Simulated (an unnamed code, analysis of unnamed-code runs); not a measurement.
# Preparing SrAl2S4 (Cccm) as a host crystal, part 3 of 3

Aim: the runs on the perfect crystal SrAl2S4 (Cccm) that a defect calculation needs first.

unnamed code; plane-wave PAW DFT, LDA; relaxation of the host's cell and atoms (the session's first sound run).

So far: The structure; Host cell relaxation; Primitive cell on a dense mesh; Self-consistent run; Defect free supercell relaxed from its symmetric sites.

## 6. Defect free supercell relaxed from displaced atoms

This step: plane-wave PAW DFT, LDA; relaxation of the defect-free supercell from random displacements, a test of the host's stability (unnamed code).

File pristine.rattled/input.yaml:

```yaml
crystal:
  lattice:
    - [0.0, 10.2110207552, 10.2684208001]
    - [5.8736582894, 0.0, 10.2684208001]
    - [5.8736582894, 10.2110207552, 0.0]
  atoms:
    - { symbol: Sr, position: [0.375, 0.875, 0.125] }
    - { symbol: Sr, position: [0.375, 0.875, 0.625] }
    - { symbol: Sr, position: [0.875, 0.375, 0.125] }
    - { symbol: Sr, position: [0.875, 0.375, 0.625] }
    - { symbol: Sr, position: [0.125, 0.625, 0.375] }
    - { symbol: Sr, position: [0.125, 0.625, 0.875] }
    - { symbol: Sr, position: [0.625, 0.125, 0.375] }
    - { symbol: Sr, position: [0.625, 0.125, 0.875] }
    - { symbol: Al, position: [0.1183264546, 0.8816735454, 0.1196462806] }
    - { symbol: Al, position: [0.1183264546, 0.8816735454, 0.6196462806] }
    - { symbol: Al, position: [0.6183264546, 0.3816735454, 0.1196462806] }
    - { symbol: Al, position: [0.6183264546, 0.3816735454, 0.6196462806] }
    - { symbol: Al, position: [0.3816735454, 0.6183264546, 0.3803537194] }
    - { symbol: Al, position: [0.3816735454, 0.6183264546, 0.8803537194] }
    - { symbol: Al, position: [0.8816735454, 0.1183264546, 0.3803537194] }
    - { symbol: Al, position: [0.8816735454, 0.1183264546, 0.8803537194] }
    - { symbol: Al, position: [0.3696462806, 0.1303537194, 0.3683264546] }
    - { symbol: Al, position: [0.3696462806, 0.1303537194, 0.8683264546] }
    - { symbol: Al, position: [0.8696462806, 0.6303537194, 0.3683264546] }
    - { symbol: Al, position: [0.8696462806, 0.6303537194, 0.8683264546] }
    - { symbol: Al, position: [0.1303537194, 0.3696462806, 0.1316735454] }
    - { symbol: Al, position: [0.1303537194, 0.3696462806, 0.6316735454] }
    - { symbol: Al, position: [0.6303537194, 0.8696462806, 0.1316735454] }
    - { symbol: Al, position: [0.6303537194, 0.8696462806, 0.6316735454] }
    - { symbol: S, position: [0.3243629344, 0.6756370656, 0.0918322127] }
    - { symbol: S, position: [0.3243629344, 0.6756370656, 0.5918322127] }
    - { symbol: S, position: [0.8243629344, 0.1756370656, 0.0918322127] }
    - { symbol: S, position: [0.8243629344, 0.1756370656, 0.5918322127] }
    - { symbol: S, position: [0.1756370656, 0.8243629344, 0.4081677873] }
    - { symbol: S, position: [0.1756370656, 0.8243629344, 0.9081677873] }
    - { symbol: S, position: [0.6756370656, 0.3243629344, 0.4081677873] }
    - { symbol: S, position: [0.6756370656, 0.3243629344, 0.9081677873] }
    - { symbol: S, position: [0.3418322127, 0.1581677873, 0.0743629344] }
    - { symbol: S, position: [0.3418322127, 0.1581677873, 0.5743629344] }
    - { symbol: S, position: [0.8418322127, 0.6581677873, 0.0743629344] }
    - { symbol: S, position: [0.8418322127, 0.6581677873, 0.5743629344] }
    - { symbol: S, position: [0.1581677873, 0.3418322127, 0.4256370656] }
    - { symbol: S, position: [0.1581677873, 0.3418322127, 0.9256370656] }
    - { symbol: S, position: [0.6581677873, 0.8418322127, 0.4256370656] }
    - { symbol: S, position: [0.6581677873, 0.8418322127, 0.9256370656] }
    - { symbol: S, position: [0.4166981011, 0.9166981011, 0.3333018989] }
    - { symbol: S, position: [0.4166981011, 0.9166981011, 0.8333018989] }
    - { symbol: S, position: [0.9166981011, 0.4166981011, 0.3333018989] }
    - { symbol: S, position: [0.9166981011, 0.4166981011, 0.8333018989] }
    - { symbol: S, position: [0.0833018989, 0.0833018989, 0.1666981011] }
    - { symbol: S, position: [0.0833018989, 0.0833018989, 0.6666981011] }
    - { symbol: S, position: [0.5833018989, 0.5833018989, 0.1666981011] }
    - { symbol: S, position: [0.5833018989, 0.5833018989, 0.6666981011] }
    - { symbol: S, position: [0.0833018989, 0.5833018989, 0.1666981011] }
    - { symbol: S, position: [0.0833018989, 0.5833018989, 0.6666981011] }
    - { symbol: S, position: [0.5833018989, 0.0833018989, 0.1666981011] }
    - { symbol: S, position: [0.5833018989, 0.0833018989, 0.6666981011] }
    - { symbol: S, position: [0.4166981011, 0.4166981011, 0.3333018989] }
    - { symbol: S, position: [0.4166981011, 0.4166981011, 0.8333018989] }
    - { symbol: S, position: [0.9166981011, 0.9166981011, 0.3333018989] }
    - { symbol: S, position: [0.9166981011, 0.9166981011, 0.8333018989] }
basis:
  ecutwfc: 420
  xc_grid: 2
hamiltonian:
  xc: lda
kpoints:
  mp_grid: { grid: [1, 1, 1] }
scf:
  occupations: { method: fermi_dirac, width: 0.01 }
  max_iter: 80
output:
  forces: true
relax:
  f_tol: 0.01
  max_steps: 120
  random_displacement: { amplitude: 0.08, seed: 57 }
checkpoint:
  write: "../pristine.rattled.run"
  compress: false
  write_wavefunctions: false
  write_every: 100000
```

Command:

```bash
> dft run input.yaml --threads 4 --pin off --max-ram 7536MiB --backend cpu --events-out ev --progress --plain --runs-dir out
```

Numbers of over 12 decimals in the logs are rounded to 6 here.

Output:

```text
[...]
Crystal: 56 atoms, lattice volume = 1231.719 Å³
Basis set: ecut = 420 eV, 24079 PW (Γ), exchange–correlation on 200×160×160 points (8 copies of the dense FFT grid, shifted against one another)
Bands: 216, of which v1, the nominal top of the filled ones, is band 160 counted from 1 (159 counted from 0)
Symmetry: 1 space group operations
k-points: 1
[...]
SCF iter   1: F=—  HF=-63668.286965 eV  |F-HF|=—  |Δ(HF+E_count)|=         —  Δρ=5.14e-3  dr2=3.13e-1  ethr=1.77e-3  ⟨swp⟩=8.0  Hψ=1162  notcnv=0  defer=38
[...]
SCF iter   6: F=-63668.188108 eV  HF=-63668.188108 eV  |F-HF|=2.06e-7  |Δ(HF+E_count)|=   3.93e-6  Δρ=8.15e-6  dr2=2.22e-6  ethr=7.81e-10  ⟨swp⟩=4.0  Hψ=692  notcnv=0
SCF 1 converged in 6 iterations: F = -63668.188108 eV  dr2 = 2.22e-6
[...]
relax step   1: F+E_penalty+E_count = -63668.18810821 eV  Δ(F+E_penalty+E_count) = +0.000e0 eV  max|allowed force component| = 1.519e0 eV/Å  Δτ_max = 0.0000 Å  (6 SCF iters, dr2 threshold 2.50e-6 eV, accepted)
[...]
relax step   2: F+E_penalty+E_count = -63669.13325920 eV  Δ(F+E_penalty+E_count) = -9.452e-1 eV  max|allowed force component| = 5.522e-1 eV/Å  Δτ_max = 0.1658 Å  (5 SCF iters, dr2 threshold 1.00e-4 eV, accepted)
relax step   3: F+E_penalty+E_count = -63669.44403501 eV  Δ(F+E_penalty+E_count) = -3.108e-1 eV  max|allowed force component| = 6.728e-2 eV/Å  Δτ_max = 0.1042 Å  (5 SCF iters, dr2 threshold 1.91e-5 eV, accepted)
relax step   4: F+E_penalty+E_count = -63669.44815548 eV  Δ(F+E_penalty+E_count) = -4.120e-3 eV  max|allowed force component| = 4.086e-3 eV/Å  Δτ_max = 0.0141 Å  (5 SCF iters, dr2 threshold 2.83e-7 eV, accepted)
[...]
SCF iter   2: F=-63669.448156 eV  HF=-63669.448156 eV  |F-HF|=6.33e-10  |Δ(HF+E_count)|=   1.28e-8  Δρ=1.72e-6  dr2=4.99e-8  ethr=3.13e-11  ⟨swp⟩=3.0  Hψ=618  notcnv=0
SCF 5 converged in 2 iterations: F = -63669.448156 eV  dr2 = 4.99e-8
relax step   5: F+E_penalty+E_count = -63669.44815553 eV  Δ(F+E_penalty+E_count) = -4.851e-8 eV  max|allowed force component| = 4.079e-3 eV/Å  Δτ_max = 0.0000 Å  (2 SCF iters, accepted)
SCF converged after 2 iterations
Free energy (F): -63669.448156 eV
[...]
Internal energy: -63669.448156 eV  (E = F + TS)
E sigma→0 (E₀):  -63669.448156 eV
Fermi energy:    6.468297 eV
[...]
--- Forces (eV/Å), atoms counted from 1 ---
  atom   1  Sr     0.00098497    -0.00189793     0.00178366
  atom   2  Sr     0.00058054     0.00011285    -0.00114591
  atom   3  Sr    -0.00130232    -0.00131676     0.00200125
  atom   4  Sr     0.00142419     0.00046852    -0.00095845
  atom   5  Sr     0.00207869    -0.00114293     0.00119108
  atom   6  Sr     0.00030752     0.00038713     0.00009341
  atom   7  Sr    -0.00020564     0.00079055     0.00110834
  atom   8  Sr    -0.00105480     0.00010297    -0.00064086
  atom   9  Al    -0.00142792     0.00021135     0.00093008
  atom  10  Al     0.00137501    -0.00132307    -0.00024819
  atom  11  Al     0.00142693    -0.00093287     0.00407895
  atom  12  Al    -0.00157508    -0.00136881    -0.00114610
  atom  13  Al    -0.00144044    -0.00185704    -0.00139253
  atom  14  Al     0.00003322    -0.00011813     0.00066618
  atom  15  Al     0.00107892     0.00052637    -0.00058377
  atom  16  Al    -0.00095956    -0.00181550     0.00071765
  atom  17  Al     0.00122422     0.00063114    -0.00137301
  atom  18  Al    -0.00072882    -0.00035446     0.00022833
  atom  19  Al     0.00012195     0.00052656     0.00156535
  atom  20  Al    -0.00096016     0.00090442     0.00067401
  atom  21  Al     0.00089754     0.00130735     0.00030686
  atom  22  Al     0.00012239     0.00160003    -0.00230919
  atom  23  Al    -0.00051391    -0.00052849    -0.00138652
  atom  24  Al    -0.00018208     0.00129036     0.00131903
  atom  25  S     -0.00050446     0.00008227     0.00007384
  atom  26  S     -0.00027087    -0.00070800     0.00066310
  atom  27  S      0.00011909     0.00110464     0.00143055
  atom  28  S     -0.00116164     0.00044720    -0.00001153
  atom  29  S     -0.00015867     0.00028281    -0.00010336
  atom  30  S     -0.00033043    -0.00119290     0.00040341
  atom  31  S     -0.00102662     0.00069206    -0.00038632
  atom  32  S      0.00094632     0.00012541    -0.00035320
  atom  33  S     -0.00025127    -0.00174262    -0.00178675
  atom  34  S     -0.00058811     0.00287661     0.00101010
  atom  35  S      0.00142215     0.00231067    -0.00012958
  atom  36  S      0.00246816    -0.00086872    -0.00156887
  atom  37  S     -0.00081539    -0.00012931     0.00021444
  atom  38  S      0.00325739     0.00072896    -0.00029977
  atom  39  S     -0.00113519    -0.00118143     0.00195767
  atom  40  S      0.00052630     0.00269790     0.00010853
[...]
atom  45  S      0.00113015    -0.00081518    -0.00308549
  atom  46  S     -0.00114598    -0.00027423    -0.00087230
  atom  47  S      0.00177570     0.00124095    -0.00134937
  atom  48  S     -0.00212476    -0.00041238    -0.00210224
  atom  49  S     -0.00274035     0.00009935    -0.00106703
  atom  50  S     -0.00121884     0.00237055     0.00193501
  atom  51  S      0.00025534    -0.00036138     0.00272717
  atom  52  S      0.00166096    -0.00127180     0.00199609
  atom  53  S     -0.00023612     0.00020000    -0.00374161
  atom  54  S     -0.00059915    -0.00081886    -0.00023825
  atom  55  S      0.00065940    -0.00194552    -0.00233966
  atom  56  S      0.00099505    -0.00196898    -0.00048319
  max |Σ_I F_I| component: 5.57e-5 eV/Å
--- Relaxed structure (5 steps of the walk, 5 accepted, 0 SCFs on fresh bases) ---
  F+E_penalty+E_count = -63669.44815553 eV   max|allowed force component| = 4.079e-3 eV/Å
  atoms:
    - { symbol: Sr, position: [0.375173, 0.875544, 0.125045] }
    - { symbol: Sr, position: [0.375135, 0.875641, 0.625045] }
    - { symbol: Sr, position: [0.875153, 0.375544, 0.125010] }
    - { symbol: Sr, position: [0.875260, 0.375503, 0.624909] }
    - { symbol: Sr, position: [0.125263, 0.625502, 0.374909] }
    - { symbol: Sr, position: [0.125188, 0.625521, 0.874936] }
    - { symbol: Sr, position: [0.625094, 0.125579, 0.375142] }
    - { symbol: Sr, position: [0.625201, 0.125600, 0.875000] }
    - { symbol: Al, position: [0.118658, 0.882112, 0.119768] }
    - { symbol: Al, position: [0.118786, 0.882012, 0.619730] }
    - { symbol: Al, position: [0.618688, 0.381950, 0.119763] }
    - { symbol: Al, position: [0.618687, 0.382170, 0.619769] }
    - { symbol: Al, position: [0.381764, 0.619104, 0.380262] }
    - { symbol: Al, position: [0.381623, 0.619128, 0.880351] }
    - { symbol: Al, position: [0.881678, 0.119180, 0.380266] }
    - { symbol: Al, position: [0.881709, 0.118999, 0.880354] }
    - { symbol: Al, position: [0.369890, 0.130887, 0.368439] }
    - { symbol: Al, position: [0.369932, 0.130834, 0.868564] }
    - { symbol: Al, position: [0.869810, 0.630871, 0.368531] }
    - { symbol: Al, position: [0.869725, 0.630885, 0.868486] }
    - { symbol: Al, position: [0.130415, 0.370368, 0.131423] }
    - { symbol: Al, position: [0.130358, 0.370397, 0.631409] }
    - { symbol: Al, position: [0.630430, 0.870289, 0.131448] }
    - { symbol: Al, position: [0.630447, 0.870204, 0.631567] }
    - { symbol: S, position: [0.324616, 0.676132, 0.091793] }
    - { symbol: S, position: [0.324744, 0.676046, 0.591742] }
    - { symbol: S, position: [0.824605, 0.176018, 0.091854] }
    - { symbol: S, position: [0.824646, 0.176165, 0.591744] }
    - { symbol: S, position: [0.175757, 0.825025, 0.408301] }
    - { symbol: S, position: [0.175668, 0.825050, 0.908335] }
    - { symbol: S, position: [0.675657, 0.325134, 0.408338] }
    - { symbol: S, position: [0.675783, 0.324945, 0.908264] }
    - { symbol: S, position: [0.341866, 0.158969, 0.074527] }
    - { symbol: S, position: [0.341782, 0.158949, 0.574454] }
    - { symbol: S, position: [0.841883, 0.658797, 0.074355] }
    - { symbol: S, position: [0.841991, 0.658774, 0.574386] }
    - { symbol: S, position: [0.158455, 0.342322, 0.425401] }
    - { symbol: S, position: [0.158519, 0.342234, 0.925415] }
    - { symbol: S, position: [0.658318, 0.842326, 0.425658] }
    - { symbol: S, position: [0.658317, 0.842404, 0.925509] }
    - { symbol: S, position: [0.416859, 0.917371, 0.333237] }
    - { symbol: S, position: [0.416873, 0.917337, 0.833343] }
    - { symbol: S, position: [0.916895, 0.417320, 0.333233] }
    - { symbol: S, position: [0.916852, 0.417291, 0.833188] }
    - { symbol: S, position: [0.083491, 0.083864, 0.166705] }
    - { symbol: S, position: [0.083445, 0.083826, 0.666822] }
    - { symbol: S, position: [0.583526, 0.583747, 0.166604] }
    - { symbol: S, position: [0.583400, 0.583941, 0.666867] }
    - { symbol: S, position: [0.083268, 0.583989, 0.166744] }
    - { symbol: S, position: [0.083214, 0.583975, 0.666742] }
    - { symbol: S, position: [0.583487, 0.083759, 0.166735] }
    - { symbol: S, position: [0.583516, 0.083696, 0.666768] }
    - { symbol: S, position: [0.416904, 0.417364, 0.333350] }
    - { symbol: S, position: [0.416940, 0.417336, 0.833285] }
    - { symbol: S, position: [0.916937, 0.917375, 0.333342] }
    - { symbol: S, position: [0.917022, 0.917222, 0.833250] }
```

Elapsed: 12 s, on 4 threads of Intel Xeon 6975P-C (Granite Rapids), shared host; peak memory 1.2 GiB; 40 s of CPU time.

Relaxation path:

| step | energy less that of the first step (eV) | largest force component (eV/Å) |
| --- | --- | --- |
| 1 | 0.0000 | 1.5191 |
| 2 | -0.9452 | 0.5522 |
| 3 | -1.2559 | 0.0673 |
| 4 | -1.2600 | 0.0041 |
| 5 | -1.2600 | 0.0041 |

The relaxation ends 23 meV an atom lower than the displaced start, with a largest force component of 0.0041 eV/Å.

## 7. What came out

| Property | Result |
| --- | --- |
| primitive cell vectors, lengths | 5.890, 5.890, 10.268 Å |
| supercell relaxed in its symmetry less the displaced and relaxed one | 0.000 eV |
| energy an atom at the zone centre alone less that on the dense mesh | 0.005 eV |

In words: Step 2: The cell shrank by 7.0 % in volume. Step 2: First to last step the energy falls by 0.217 eV, across changes of basis; the largest move, 0.06 Å, is that of S13 and 7 other atoms alike. Step 6: The energy fell by 1.260 eV from the randomly displaced start; the atoms end within 0.005 Å of the sites as typed, once the mean shift is taken out. The displaced cell ends within 0.01 eV of the symmetric one relaxed in its symmetry, so no lower structure shows in this supercell. All at zero temperature.

[Logs are printed without paths, hosts, clocks, repeated set-up lines and the standing remarks that a program may print on its own settings, such as how far it seeks lower states.]

[Hosts, paths, dates, database ids (printed as entryN), source tags and the programs' standing remarks are cut or masked in the printed files.]

[Runs of the host that timed out are not shown.]

[For some hosts the program warned that the k-mesh of the response run may be too coarse for force constants and the static dielectric constant; such warnings are not always shown.]
